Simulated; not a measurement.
# CsBr (Pm-3m): from the cell to its phonons, part 3 of 3

The cell of CsBr (Pm-3m) is at rest. What are its phonons? After the zone centre comes a 4×4×4 q mesh on a 8×8×8 k mesh.

DFT PBE, scalar-relativistic, plane waves, PAW.

So far, highest frequency on the path or at a solved wavevector (cm⁻¹): step 3 (phonons on a q mesh) 99.7.

The database entry behind the starting cell differs from later determinations by our own check (0.1 to 0.3 % short, probably kX units), so it need not match the best structure at ambient conditions.

### 4. Finite displacements in a supercell

Finite displacements in a 2×2×2 supercell give force constants from forces alone. They are exact at the wavevectors that the supercell holds, where they check the linear-response result.

File input.yaml:

```yaml
crystal:
  lattice:
    - [4.3893102035, 0.0, 0.0]
    - [0.0, 4.3893102035, 0.0]
    - [0.0, 0.0, 4.3893102035]
  atoms:
    - { symbol: Cs, position: [0.0, 0.0, 0.0] }
    - { symbol: Br, position: [0.5, 0.5, 0.5] }
kpoints:
  mp_grid: { grid: [8, 8, 8] }
hamiltonian:
  xc: pbe
scf:
  occupations: { method: fixed }
output:
  eigenvalues: true
phonons:
  method: fd
  supercell: [2, 2, 2]
  temperatures: { t_max: 1000, t_step: 50 }
  qpath:
    path:
      - [[0.0, 0.0, 0.0], [0.0, 0.5, 0.0], [0.5, 0.5, 0.0], [0.0, 0.0, 0.0], [0.5, 0.5, 0.5], [0.0, 0.5, 0.0]]
      - [[0.5, 0.5, 0.5], [0.5, 0.5, 0.0]]
    npoints: 10
  non_analytic_term:
    high_frequency_dielectric_tensor: [[2.9326, 0.0, 0.0], [0.0, 2.9326, 0.0], [0.0, 0.0, 2.9326]]
    born_effective_charges:
      - { species: Cs, tensor: [[1.3183, 0.0, 0.0], [0.0, 1.3183, 0.0], [0.0, 0.0, 1.3183]] }
      - { species: Br, tensor: [[-1.3183, 0.0, 0.0], [0.0, -1.3183, 0.0], [0.0, 0.0, -1.3183]] }
    source: "zone-centre run at this cell"
```

Launch:

```console
dft run input.yaml --threads 4 --pin off --max-ram 7168MiB --backend cpu --events-out ev --progress --plain --runs-dir out
```

Numbers of over 12 decimals in the logs are rounded to 6 here.

Log:

```text
[...]
Crystal: 16 atoms, lattice volume = 676.517 Å³
Basis set: ecut = 420 eV, 13205 PW (Γ), exchange–correlation on 120×120×120 points (8 copies of the dense FFT grid, shifted against one another)
Bands: 80, of which v1, the nominal top of the filled ones, is band 64 counted from 1 (63 counted from 0)
Symmetry: 384 space group operations
k-points: 10 of 64
[...]
SCF iter   1: F=—  HF=-67659.862488 eV  |F-HF|=—  |Δ(HF+E_count)|=         —  Δρ=5.81e-8  dr2=1.45e-11  ethr=1.00e-12  ⟨swp⟩=3.0  Hψ=2015  notcnv=0
[...]
SCF iter   2: F=-67659.862488 eV  HF=-67659.862488 eV  |F-HF|=0.00e0  |Δ(HF+E_count)|=  1.46e-11  Δρ=2.95e-8  dr2=3.27e-12  ethr=1.00e-12  ⟨swp⟩=3.0  Hψ=2112  notcnv=0
SCF 1 converged in 2 iterations: F = -67659.862488 eV  dr2 = 3.27e-12
[...]
Symmetry: 6 space group operations
k-points: 13 of 64 (time reversal used)
iter 1 solved again at ethr=2.51e-9 eV; its pass at ethr=3.10e-3 eV (dr2=3.22e-6 eV) is discarded
SCF iter   1: F=—  HF=-67659.862467 eV  |F-HF|=—  |Δ(HF+E_count)|=         —  Δρ=2.09e-5  dr2=8.51e-6  ethr=2.51e-9  ⟨swp⟩=4.0  Hψ=4415  notcnv=0  defer=116
eigensolver tolerance schedule calibrated: the retry pair's looser diagonalisation under-reported the residual by θ = 0.62 (0.10/decade); ethr = c·dr2/N_el runs at the constant in force after the calibration composes with the one it found (an armed cap, an earlier calibration), c = 9.6e-2
SCF iter   2: F=—  HF=-67659.862485 eV  |F-HF|=—  |Δ(HF+E_count)|=   1.80e-5  Δρ=8.99e-6  dr2=1.40e-6  ethr=2.51e-9  ⟨swp⟩=2.0  Hψ=1760  notcnv=0  defer=127
[...]
SCF iter   6: F=-67659.862484 eV  HF=-67659.862484 eV  |F-HF|=4.37e-11  |Δ(HF+E_count)|=  1.16e-10  Δρ=2.03e-8  dr2=3.09e-12  ethr=1.00e-12  ⟨swp⟩=6.0  Hψ=5146  notcnv=0
SCF 2 converged in 6 iterations: F = -67659.862484 eV  dr2 = 3.09e-12
[...]
SCF iter   6: F=-67659.862484 eV  HF=-67659.862484 eV  |F-HF|=0.00e0  |Δ(HF+E_count)|=  2.18e-10  Δρ=1.87e-8  dr2=2.49e-12  ethr=1.00e-12  ⟨swp⟩=6.0  Hψ=5048  notcnv=0
SCF 3 converged in 6 iterations: F = -67659.862484 eV  dr2 = 2.49e-12
SCF converged after 2 iterations
Free energy (F): -67659.862488 eV
[...]
Internal energy: -67659.862488 eV  (E = F + TS)
E sigma→0 (E₀):  -67659.862488 eV
Fermi energy:    2.533527 eV
[...]
--- Band table (eV; the first three rows and the last of 10) ---
  k-point 0: bands = [... 60 lower, 2.5129, 2.5335, 2.5335, 2.5335, 6.7884, 7.5105, 7.5105, 7.7498, ... 12 higher]
  k-point 1: bands = [... 60 lower, 2.4912, 2.4912, 2.5066, 2.5066, 7.1437, 7.6034, 7.8219, 7.9127, ... 12 higher]
  k-point 2: bands = [... 60 lower, 2.4435, 2.4435, 2.4435, 2.4435, 7.8663, 7.8663, 7.9993, 7.9993, ... 12 higher]
  k-point 9: bands = [... 60 lower, 2.0495, 2.0495, 2.0495, 2.0495, 9.1501, 9.1501, 9.1501, 9.1501, ... 12 higher]
--- Phonons: 2 displaced members + reference (amplitude 0.0025 Å, Σ member SCF iterations 12) ---
  symmetry images taken by strict's conditions (phonons.symmetry_images: auto; settled by no image being taken that strict refuses)
  ASR residual: 4.576e-4 → 0.000e0 eV/Å²; symmetrization residual: 1.444e-5 eV/Å²
  largest component of a force at the reference: 1.9e-27 eV/Å
  ASR residual per site (eV/Å²): 4.58e-4 1.16e-4
  Γ frequencies (cm⁻¹): 0.00 0.00 0.00 55.03 55.03 55.03
[...]
```

The job ended after 32 s (4 threads of Arm Neoverse V1, shared host; peak memory 1.7 GiB).

Numbers from this step:

- atoms in the supercell: 16
- sum-rule residual before enforcement: 4.58e-4 eV/Å²
- highest optical mode at the zone centre (no LO-TO term): 55.03 cm⁻¹
- lowest optical zone-centre mode: 55.03 cm⁻¹

Interpolated from a 2×2×2 supercell, rough between the solved points, with the LO-TO term (at Γ the limit along the path; where Γ stands inside the path, tables give the limit on arrival). Phonon branches along the path, in cm⁻¹:

```
    point  branch 1  branch 2  branch 3  branch 4  branch 5  branch 6
        Γ         0         0         0        55        55       100
  halfway        19        19        44        52        52        96
        X        30        30        46        46        71        85
  halfway        28        43        44        56        64        76
        M        26        40        50        50        69        69
  halfway        23        36        48        49        64        82
        Γ         0         0         0        55        55       100
  halfway        37        37        51        60        60        73
        R        51        51        51        68        68        68
  halfway        40        44        54        54        62        72
        X        30        30        46        46        71        85
jump to R        51        51        51        68        68        68
  halfway        41        50        50        56        69        69
        M        26        40        50        50        69        69
```

The phonon branches as a text plot (rows in cm⁻¹):

```
     98 |****                   ****
     93 |    *                 *    *
     89 |     *               *      **
     85 |      ***                                      **
     81 |         *          *         *               *
     77 |          *       **                         *
     73 |       *   **    *             *           **   *
     69 |      * **   *****              ***********   ** *******
     64 |          ***     ***             **    ***  *    *
     60 |     *               **       ****       ****      *
     56 |**        **    **     *******             **       *
     52 |  ***    *  ****  ** ***       ************ **   *******
     48 |     ** *  *** **   *             **    **   ***  *  *
     44 |   *   *****     *** *        * **        **    *  *  *
     39 |          * ***** **                       ***      *  *
     35 |         *          *       ** *            ***
     31 |      ****           **       *               ***    **
     27 |  *  *    **********       ***                         *
     23 |    *               * **
     19 | * *                 *     *
     15 |                      **  *
     10 |* *                    ** *
      6 | *                      *
      2 |*                        *
         Γ      X      M          Γ            R        X|R     M
```

The phonon density of states has structure finer than the step of the table below, so its rows give means over 5 cm⁻¹, whole bins alone (the curve runs from 0.5 to 99.5 cm⁻¹). Peaks (cm⁻¹: height): 28.5: 0.105, 50.5: 0.202, 55.5: 0.228, 63.5: 0.125, 68.5: 0.156.

Tetrahedra on a 14×14×14 mesh, mean over bins of 1 cm-1. Interpolated from a 2×2×2 supercell, rough between the solved points. Table of phonon density of states by wavenumber; means over each step:

```
wavenumber (cm⁻¹)  phonon density of states (1/cm⁻¹/cell)
                5                                  7.5e-4
               10                                 0.00339
               15                                 0.00988
               20                                  0.0207
               25                                  0.0524
               30                                  0.0928
               35                                  0.0673
               40                                  0.0778
               45                                   0.131
               50                                   0.180
               55                                   0.164
               60                                  0.0797
               65                                   0.102
               70                                  0.0956
               75                                  0.0389
               80                                  0.0310
               85                                  0.0257
               90                                  0.0165
               95                                  0.0101
```

At Γ the two methods differ by at most 0.0 cm⁻¹.

### 5. Summary of results

| Item | Value |
| --- | --- |
| space group (within 0.01 Å) | Pm-3m |
| volume per atom | 42.3 Å³ |
| gap on the k-mesh | 4.25 eV |
| highest optical mode at the zone centre (no LO-TO term) | 55.0 cm⁻¹ |
| top of the zone-centre spectrum with the field | 99.7 cm⁻¹ |
| lowest optical zone-centre mode | 55.0 cm⁻¹ |
| mean high-frequency dielectric constant | 2.93 |
| mean static dielectric constant | 9.62 |
| largest Born charge (third of the trace) | 1.32 e |
| lowest mode on the q mesh (acoustic modes at Γ apart) | 19.1 cm⁻¹ |
| highest frequency on the path or at a solved wavevector | 99.7 cm⁻¹ |
| zero-point energy per atom | 9.7 meV |
| heat capacity at 300 K | 24.8 J/(mol atoms K) |
| vibrational entropy at 300 K | 61.0 J/(mol atoms K) |
| Debye temperature (second moment) | 102 K |
| imaginary modes on the 4×4×4 q mesh | none |

In words: The structure is a minimum as far as tested: no mode is imaginary at the 10 irreducible wavevectors of the 4×4×4 mesh, and the softest away from the acoustic zeros lies at 19 cm⁻¹. Without the field, the optical modes at Γ form one degenerate level at 55 cm⁻¹. With the macroscopic field of the longitudinal modes the top of the zone-centre spectrum lies at 100 cm⁻¹, against 55 cm⁻¹ without it. Lattice motion raises the mean dielectric constant from 2.933 to 9.623. The strongest infrared line is at 55 cm⁻¹. Finite displacements and linear response differ by 0.0 cm⁻¹ in the highest zone-centre mode. Spin-orbit coupling is left out, which can matter for the heavy elements here. These are harmonic frequencies at zero temperature: anharmonic shifts, linewidths and thermal expansion are left out.

[Logs are printed without paths, hosts, clocks, repeated set-up lines and the standing remarks that a program may print on its own settings, such as how far it seeks lower states.]

[Hosts, paths, dates, database ids (printed as entryN), source tags and the programs' standing remarks are cut or masked in the printed files.]
